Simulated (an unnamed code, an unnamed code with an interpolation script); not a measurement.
# MoSe2 (P6_3/mmc): quasiparticle bands by Wannier interpolation

G0W0 gives levels on a mesh alone; what do the bands of MoSe2 (P6_3/mmc) look like between the points?

Method: LDA, Wannier functions and G0W0, plane waves, PAW, in the unnamed code.

Report form: the programs' logs are mostly left out.

The database entry behind the starting cell has ideal inner coordinates that were not refined, so it need not match the best structure at ambient conditions.

## Step 1: The starting structure

It takes space group P6_3/mmc (No. 194, hexagonal). Conventional cell: a = 3.288 Å, b = 3.288 Å, c = 12.900 Å, α = 90.00°, β = 90.00°, γ = 120.00°. Mo has 6 Se at 2.49 Å nearest. Nearest to Se lie 3 Mo at 2.49 Å. Farther neighbours and most contacts between anions are not listed.

Coordinates:

```cif
data_structure
_symmetry_space_group_name_H-M 'P 1'
_symmetry_Int_Tables_number 1
_cell_length_a 3.2880
_cell_length_b 3.2880
_cell_length_c 12.9000
_cell_angle_alpha 90.000
_cell_angle_beta 90.000
_cell_angle_gamma 120.000
_cell_volume 120.78
loop_
_atom_site_label
_atom_site_type_symbol
_atom_site_fract_x
_atom_site_fract_y
_atom_site_fract_z
_atom_site_occupancy
Mo1 Mo 0.33333 0.66667 0.25000 1
Mo2 Mo 0.66667 0.33333 0.75000 1
Se3 Se 0.33333 0.66667 0.62500 1
Se4 Se 0.66667 0.33333 0.12500 1
Se5 Se 0.33333 0.66667 0.87500 1
Se6 Se 0.66667 0.33333 0.37500 1
```

The cell and positions come from the Crystallography Open Database and are kept as given unless a step says otherwise.

## Step 2: LDA bands

The cheap functional maps the bands first; the places of the edges decide which points the dearer methods must see.

This step: DFT, LDA, plane waves, PAW; PAW set soft_1.

File input.yaml:

```yaml
crystal:
  lattice:
    - [3.288, 0.0, 0.0]
    - [-1.644, 2.8474915276, 0.0]
    - [0.0, 0.0, 12.9]
  atoms:
    - { symbol: Mo, position: [0.3333333333, 0.6666666667, 0.25] }
    - { symbol: Mo, position: [0.6666666667, 0.3333333333, 0.75] }
    - { symbol: Se, position: [0.3333333333, 0.6666666667, 0.625] }
    - { symbol: Se, position: [0.6666666667, 0.3333333333, 0.125] }
    - { symbol: Se, position: [0.3333333333, 0.6666666667, 0.875] }
    - { symbol: Se, position: [0.6666666667, 0.3333333333, 0.375] }
kpoints:
  mp_grid: { grid: [6, 6, 2] }
  band_path:
    path:
      - [[0.0, 0.0, 0.0], [0.5, 0.0, 0.0], [0.33333333, 0.33333333, 0.0], [0.0, 0.0, 0.0], [0.0, 0.0, 0.5], [0.5, 0.0, 0.5], [0.33333333, 0.33333333, 0.5], [0.0, 0.0, 0.5]]
      - [[0.5, 0.0, 0.5], [0.5, 0.0, 0.0]]
      - [[0.33333333, 0.33333333, 0.5], [0.33333333, 0.33333333, 0.0]]
    npoints: 10
hamiltonian:
  xc: lda
  pseudopotentials: { kind: paw, paw: { folder: soft_1 }, xc_functional: pbe }
scf:
  occupations: { method: fermi_dirac, width: 0.02 }
  n_extra_bands: 64
output:
  eigenvalues: true
  fatbands: true
  write_density: true
  write_potential: true
  elf: true
  volumetric_format: npy
```

On the command line:

```sh
dft run input.yaml --threads 3 --pin off --max-ram 92160MiB --backend cuda --events-out ev --progress --plain --runs-dir out --devices 1 --max-vram 13GiB
```

Wall time 19 s (1 × NVIDIA H100 80GB HBM3 (shared by 6 runs) with 3 threads of AMD EPYC 7R13 (Zen 3), shared host); peak memory 1 GiB.

Numbers from this step:

- filled bands: 46
- gap: 0.8249 eV
- valence top at: Γ
- conduction bottom at: k = (0.200, 0.200, 0.000)
- least direct gap: 1.371 eV

The gap is indirect, with the least direct gap 0.55 eV higher.

Electronic bands along the path, in eV, zero at the top of the highest nominally filled band:

```
    point  band 43  band 44  band 45  band 46  band 47  band 48  band 49  band 50
        Γ    -1.84    -1.11    -0.87     0.00     2.39     2.39     2.44     2.44
  halfway    -2.09    -1.39    -1.32    -1.27     1.14     1.73     1.89     1.95
        M    -1.40    -1.32    -1.22    -1.20     1.35     1.40     1.70     1.97
  halfway    -2.52    -2.11    -0.96    -0.77     1.24     1.34     2.03     2.19
        K    -2.45    -2.45    -0.69    -0.51     0.87     0.87     1.70     2.65
  halfway    -1.55    -1.33    -1.31    -1.30     0.83     1.59     1.61     1.65
        Γ    -1.84    -1.11    -0.87     0.00     2.39     2.39     2.44     2.44
  halfway    -1.84    -1.66    -0.49    -0.04     2.39     2.39     2.43     2.43
        A    -1.86    -1.86    -0.19    -0.19     2.41     2.41     2.41     2.41
  halfway    -1.83    -1.83    -1.26    -1.26     1.47     1.47     1.83     1.83
        L    -1.30    -1.30    -1.26    -1.26     1.37     1.37     1.85     1.85
  halfway    -2.36    -2.36    -0.86    -0.86     1.30     1.30     2.08     2.08
        H    -2.60    -2.60    -0.61    -0.61     0.87     0.87     2.16     2.16
  halfway    -1.48    -1.48    -1.31    -1.31     1.15     1.15     1.73     1.73
        A    -1.86    -1.86    -0.19    -0.19     2.41     2.41     2.41     2.41
jump to L    -1.30    -1.30    -1.26    -1.26     1.37     1.37     1.85     1.85
  halfway    -1.37    -1.30    -1.23    -1.23     1.36     1.39     1.75     1.94
        M    -1.40    -1.32    -1.22    -1.20     1.35     1.40     1.70     1.97
jump to H    -2.60    -2.60    -0.61    -0.61     0.87     0.87     2.16     2.16
  halfway    -2.52    -2.52    -0.66    -0.54     0.87     0.87     1.83     2.55
        K    -2.45    -2.45    -0.69    -0.51     0.87     0.87     1.70     2.65
```

Valence density in the ac plane at fractional y = 0.333, with atoms of Mo and Se within 0.2 Å of it. It is the smooth field of the valence electrons, not physical close to the nuclei.

Values in e/Å³, 24 rows by 14 columns, each cell a mean:
```
 0  0  0  0  0  0  0  0  0  0  0  0  0  0
 0  0  0  0  0  0  0  0  0  0  0  0  0  0
 0  0  1  1  0  0  0  0  0  0  0  0  0  0
 0  0  1  0  0  0  0  0  0  0  0  0  0  0
 0  0  0  0  0  0  1  1  2  3  3  2  1  1
 0  0  0  0  0  1  2  4  6  7  6  5  3  1
 0  0  0  0  0  1  1  3  5  6  5  4  2  1
 0  0  0  0  0  0  0  1  1  1  1  1  1  0
 0  1  1  1  0  0  0  0  0  0  0  0  0  0
 0  0  0  0  0  0  0  0  0  0  0  0  0  0
 0  0  0  0  0  0  0  0  0  0  0  0  0  0
 0  0  0  0  0  0  0  0  0  0  0  0  0  0
 0  0  0  0  0  0  0  0  0  0  0  0  0  0
 0  0  0  0  0  0  0  1  1  2  2  1  1  0
 0  0  0  0  0  1  1  4 15 34 26  8  2  1
 0  0  0  0  0  1  1  2  8 18 14  5  1  1
 0  0  0  0  0  0  0  1  1  1  1  1  1  0
 0  1  1  1  1  0  0  0  0  0  0  0  0  0
 0  0  1  1  0  0  0  0  0  0  0  0  0  0
 0  0  0  0  0  0  1  1  1  2  2  1  1  1
 0  0  0  0  0  1  1  4 16 35 27  8  2  1
 0  0  0  0  0  0  1  2  8 17 13  5  1  1
 0  0  0  0  0  0  0  0  1  1  1  1  0  0
 0  0  0  0  0  0  0  0  0  0  0  0  0  0
```
Columns run along a (3.3 Å), rows up along c (12.9 Å). Atoms in or near the plane, at fractional coordinates: Mo at (0.67, 0.75), Se at (0.67, 0.12), Se at (0.67, 0.38).

Electrostatic potential energy in the ac plane at fractional y = 0.333, with atoms of Mo and Se within 0.2 Å of it. With pseudopotentials it is smooth inside the atoms' cores, unlike the true potential.

Ten even steps from '_' (-38 eV) to '@' (16 eV), each cell a mean:
```
@@@@@@@@@@@@@@@@@@@@@@@@@@@@@@@@@@
@@@@%%%%%%@@@@@@@@@@@@@@@@@@@@@@@@
%%########%%%%@@@@@@@@@@@@@@@@@@@@
%%%%######%%%%%%%%%%%%%%%%%%%%%%%%
%%%%@@@@%%%%%%##++--::..::::==**##
##%%@@@@@@%%##==______________..++
%%%%@@@@@@%%##++::____________--**
%%%%%%%%%%%%%%%%##**++==++++**##%%
%%##########%%%%@@@@@@@@@@@@@@@@%%
%%%%######%%%%@@@@@@@@@@@@@@@@@@@@
@@@@@@@@@@@@@@@@@@@@@@@@@@@@@@@@@@
@@@@@@@@@@@@@@@@@@@@@@@@@@@@@@@@@@
@@@@@@@@@@@@@@@@@@@@@@@@@@@@@@@@@@
@@@@@@@@@@@@@@%%##************##%%
%%@@@@@@@@@@%%**++##@@@@@@@@**++**
%%@@@@@@@@%%%%**++**%%%%%%##++++##
%%%%%%%%%%%%%%%%####********##%%%%
####******####%%%%@@@@@@@@@@@@%%%%
%%##****####%%%%%%%%%%%%%%%%%%%%%%
%%%%%%%%%%%%%%%%**************##%%
%%@@@@@@@@@@%%**++##@@@@@@@@**++**
%%@@@@@@@@@@%%**++**%%%%%%##**++##
@@@@@@@@@@@@@@@@%%############%%@@
@@@@@@@@@@@@@@@@@@@@@@@@@@@@@@@@@@
```
Columns run along a (3.3 Å; values clipped at the 3rd and 97th percentile), rows up along c (12.9 Å). Atoms in or near the plane, at fractional coordinates: Mo at (0.67, 0.75), Se at (0.67, 0.12), Se at (0.67, 0.38).

## Step 3: Wannier functions (Mo:4d Se:4p) on 12×12×4

Localised functions give a small Hamiltonian that interpolates between mesh points at no cost.

This step: maximally localised Wannier functions, LDA, plane waves, PAW; PAW set soft_1.

input.yaml, the sections that differ from step 2:

```yaml
kpoints:
  mp_grid: { grid: [6, 6, 2] }
scf:
  occupations: { method: fixed }
  n_extra_bands: 64
output:
  wannier:
    kmesh: [12, 12, 4]
    projections: [{ species: Mo, l: d, shell: 4 }, { species: Se, l: p, shell: 4 }]
    minimise: true
    write_hr: true
    seedname: w
    conv_tol: 1.0e-06
    max_iter: 20000
    stability_check: false
    disentanglement:
      window: [5.12, 17.47]
      frozen_window: [5.12, 14.47]
      conv_tol: 1.0e-08
# crystal, hamiltonian: as in step 2
```

Wall time 57 s (1 × NVIDIA H100 80GB HBM3 (shared by 6 runs) with 3 threads); peak memory 2 GiB; 75 s of CPU time.

This step gave:

```yaml
gauge_invariant_spread: 41.04 Å²
diagonal_spread: 0.06244 Å²
off_diagonal_spread: 2.497 Å²
total_spread: 43.60 Å²
least_projectability: 0.5605
localisation_steps: 1802
disentanglement_steps: 20
r_m_s_interpolation_error: 3.45e-4 eV
r_m_s_error_near_the_gap: 4.70e-4 eV
```

Near the gap the model misses directly solved bands by 0.5 meV r.m.s. and by 6 meV at most in the window tested. This tests the starting bands, not the corrections carried with them.

Wannier functions, by row:

| function | x (Å) | y (Å) | z (Å) | spread (Å²) | nearest atom | distance (Å) |
| --- | --- | --- | --- | --- | --- | --- |
| 1 | 0 | 1.904 | 3.225 | 1.542 | Mo1 | 0.005 |
| 2 | 0 | 1.855 | 3.225 | 2.026 | Mo1 | 0.044 |
| 3 | 0 | 1.942 | 3.225 | 2.026 | Mo1 | 0.044 |
| 4 | 0 | 1.775 | 3.225 | 1.744 | Mo1 | 0.123 |
| 5 | 0 | 2.015 | 3.225 | 1.748 | Mo1 | 0.116 |
| 6 | 1.644 | 0.944 | 9.675 | 1.542 | Mo2 | 0.005 |
| 7 | 1.644 | 0.993 | 9.675 | 2.026 | Mo2 | 0.044 |
| 8 | 1.644 | 0.905 | 9.675 | 2.026 | Mo2 | 0.044 |
| 9 | 1.644 | 1.072 | 9.675 | 1.744 | Mo2 | 0.123 |
| 10 | 1.644 | 0.833 | 9.675 | 1.748 | Mo2 | 0.116 |
| 11 | 0 | 1.891 | 7.976 | 2.247 | Se3 | 0.086 |
| 12 | 0 | 1.886 | 8.101 | 2.054 | Se3 | 0.041 |
| 13 | 0 | 1.918 | 8.101 | 2.055 | Se3 | 0.043 |
| 14 | 1.644 | 0.956 | 1.526 | 2.247 | Se4 | 0.086 |
| 15 | 1.644 | 0.962 | 1.651 | 2.054 | Se4 | 0.041 |
| 16 | 1.644 | 0.93 | 1.651 | 2.055 | Se4 | 0.043 |
| 17 | 0 | 1.891 | 11.37 | 2.247 | Se5 | 0.086 |
| 18 | 0 | 1.886 | 11.25 | 2.054 | Se5 | 0.041 |
| 19 | 0 | 1.918 | 11.25 | 2.055 | Se5 | 0.043 |
| 20 | 1.644 | 0.956 | 4.924 | 2.247 | Se6 | 0.086 |
| 21 | 1.644 | 0.962 | 4.799 | 2.054 | Se6 | 0.041 |
| 22 | 1.644 | 0.93 | 4.799 | 2.055 | Se6 | 0.043 |

Frozen up to 2.52 eV; above it the model need not follow the bands. Electronic bands along the path, in eV, zero at the valence-band top:

(Unchanged from step 2.)

The same for Kohn-Sham, solved directly:

```
point  band 43  band 44  band 45  band 46  band 47  band 48  band 49  band 50
    Γ    -1.84    -1.11    -0.87     0.00     2.39     2.39     2.44     2.44
    M    -1.40    -1.32    -1.22    -1.20     1.35     1.40     1.70     1.97
    K    -2.45    -2.45    -0.69    -0.51     0.87     0.87     1.70     2.65
    Γ    -1.84    -1.11    -0.87     0.00     2.39     2.39     2.44     2.44
    A    -1.86    -1.86    -0.19    -0.19     2.41     2.41     2.41     2.41
    L    -1.30    -1.30    -1.26    -1.26     1.37     1.37     1.85     1.85
    H    -2.60    -2.60    -0.61    -0.61     0.87     0.87     2.16     2.16
    A    -1.86    -1.86    -0.19    -0.19     2.41     2.41     2.41     2.41
    L    -1.30    -1.30    -1.26    -1.26     1.37     1.37     1.85     1.85
    M    -1.40    -1.32    -1.22    -1.20     1.35     1.40     1.70     1.97
    H    -2.60    -2.60    -0.61    -0.61     0.87     0.87     2.16     2.16
    K    -2.45    -2.45    -0.69    -0.51     0.87     0.87     1.70     2.65
```

## Step 4: G0W0 at every point of the mesh: 6×6×2 mesh, 503 empty bands, screening to 150 eV, PAW set soft_1 files

G0W0 replaces the xc potential by the self-energy, built once from these orbitals. Only a window of levels is corrected, while the sums run over the empty bands that the input names.

This step: G0W0 on LDA, plane waves, PAW; PAW set soft_1.

input.yaml, the sections that differ from step 3:

```yaml
scf:
  occupations: { method: fixed }
gw:
  n_empty_bands: 503
  ecut_chi: 150.0
  qp_bands: [v14, c6]
  screening: { model: contour_deformation }
# crystal, kpoints, hamiltonian: as in step 3
# output: removed
```

The job ended after 49 s (1 × NVIDIA H100 80GB HBM3 (shared by 6 runs) with 3 threads; peak memory 1.8 GiB).

This step gave:

| Property | Result |
| --- | --- |
| bands summed | 549 |
| RPA ε∞ on this mesh (eigenvalues) | 7.322, 16.57, 16.57 |
| plane waves in the screening matrix | 523 |
| q-points in the mesh | 72 |
| G0W0 gap on the mesh | 1.152 eV |
| k of the valence top | 0, 0, 0 |
| k of the conduction bottom | 0.1667, 0.1667, 0 |
| starting gap on the mesh | 0.8325 eV |
| Z at the valence top | 0.7363 |
| Z at the conduction bottom | 0.7485 |
| least direct G0W0 gap on the computed points | 1.738 eV |

The gap on the mesh goes from 0.83 eV to 1.15 eV, a correction of +0.32 eV. Between the two edge states, bare exchange in place of the xc potential would open the gap by 4.51 eV, and correlation takes back 4.19 eV.

## Step 5: Interpolating the corrections

A script adds the corrections, carried to the Wannier functions and back, to the LDA levels, along the path and on a 26×26×4 mesh.

| Quantity | Value |
| --- | --- |
| G0W0 gap over the zone | 1.135 eV |
| valence top at | Γ |
| starting gap over the zone | 0.797 eV |
| least direct G0W0 gap | 1.738 eV |
| G0W0 gap on the mesh | 1.152 eV |
| valence width, start | 6.679 eV |
| valence width, G0W0 | 6.950 eV |
| gap by a rigid shift | 1.117 eV |

Levels solved directly plus the interpolated quasiparticle correction. Limits: finite bands, cutoff and mesh; no spin-orbit coupling. The quasiparticle bands at the labelled points (eV, zero at the valence-band top of each set):

```csv
point,band 43,band 44,band 45,band 46,band 47,band 48,band 49
Γ,-1.88,-1.28,-1.13,0.00,2.71,2.71,2.75
halfway,-2.27,-1.69,-1.40,-1.28,1.47,2.05,2.27
M,-1.73,-1.54,-1.51,-1.34,1.87,1.91,2.15
halfway,-2.81,-2.47,-1.00,-0.77,1.66,1.78,2.51
K,-2.74,-2.74,-0.63,-0.44,1.30,1.30,2.06
halfway,-1.96,-1.65,-1.31,-1.31,1.15,1.97,2.03
Γ,-1.88,-1.28,-1.13,0.00,2.71,2.71,2.75
halfway,-1.89,-1.89,-0.62,-0.07,2.71,2.71,2.74
A,-1.91,-1.91,-0.26,-0.26,2.72,2.72,2.72
halfway,-2.14,-2.14,-1.33,-1.33,1.84,1.84,2.16
L,-1.62,-1.62,-1.43,-1.43,1.88,1.88,2.30
halfway,-2.69,-2.69,-0.87,-0.87,1.70,1.70,2.54
H,-2.88,-2.88,-0.55,-0.55,1.30,1.30,2.55
halfway,-1.87,-1.87,-1.31,-1.31,1.51,1.51,2.13
A,-1.91,-1.91,-0.26,-0.26,2.72,2.72,2.72
jump to L,-1.62,-1.62,-1.43,-1.43,1.88,1.88,2.30
halfway,-1.70,-1.54,-1.50,-1.37,1.87,1.90,2.20
M,-1.73,-1.54,-1.51,-1.34,1.87,1.91,2.15
jump to H,-2.88,-2.88,-0.55,-0.55,1.30,1.30,2.55
halfway,-2.81,-2.81,-0.61,-0.47,1.30,1.30,2.21
K,-2.74,-2.74,-0.63,-0.44,1.30,1.30,2.06
```

The same for LDA:

```csv
point,band 43,band 44,band 45,band 46,band 47,band 48,band 49
Γ,-1.84,-1.11,-0.87,0.00,2.39,2.39,2.44
M,-1.40,-1.32,-1.22,-1.20,1.35,1.40,1.70
K,-2.45,-2.45,-0.69,-0.51,0.87,0.87,1.70
Γ,-1.84,-1.11,-0.87,0.00,2.39,2.39,2.44
A,-1.86,-1.86,-0.19,-0.19,2.41,2.41,2.41
L,-1.30,-1.30,-1.26,-1.26,1.37,1.37,1.85
H,-2.60,-2.60,-0.61,-0.61,0.87,0.87,2.16
A,-1.86,-1.86,-0.19,-0.19,2.41,2.41,2.41
L,-1.30,-1.30,-1.26,-1.26,1.37,1.37,1.85
M,-1.40,-1.32,-1.22,-1.20,1.35,1.40,1.70
H,-2.60,-2.60,-0.61,-0.61,0.87,0.87,2.16
K,-2.45,-2.45,-0.69,-0.51,0.87,0.87,1.70
```

Minima of the lowest conduction band, from levels solved directly at the displaced points, plus the interpolated correction; masses are left empty at degenerate points, on flat bands and where the interpolated correction rules the curvature; G0W0 masses are rough. Conduction valleys, by row:

```
point  k (reciprocal lattice)  valleys in the zone  G0W0 level above the valence top (eV)  LDA level above the valence top (eV)  G0W0 principal masses (m_e)  LDA principal masses (m_e)
    -       0.179 0.179 0.000                    6                                  1.135                                 0.797            0.479 0.502 0.706           0.492 0.541 0.786
    K       0.333 0.333 0.000                    2                                  1.302                                 0.866                            -                           -
```

(Part 1 of 2 ends here.)

[Paths, hosts, dates, memory and timing lines, banners, echoed tables and standing remarks are left out of the program output.]

[Logs are printed without paths, hosts, clocks, repeated set-up lines and the standing remarks that a program may print on its own settings, such as how far it seeks lower states.]

[Runs of the session that timed out or met a known fault of the program may be left out.]

[Hosts, paths, dates, database ids (printed as entryN), source tags and the programs' standing remarks are cut or masked in the printed files.]
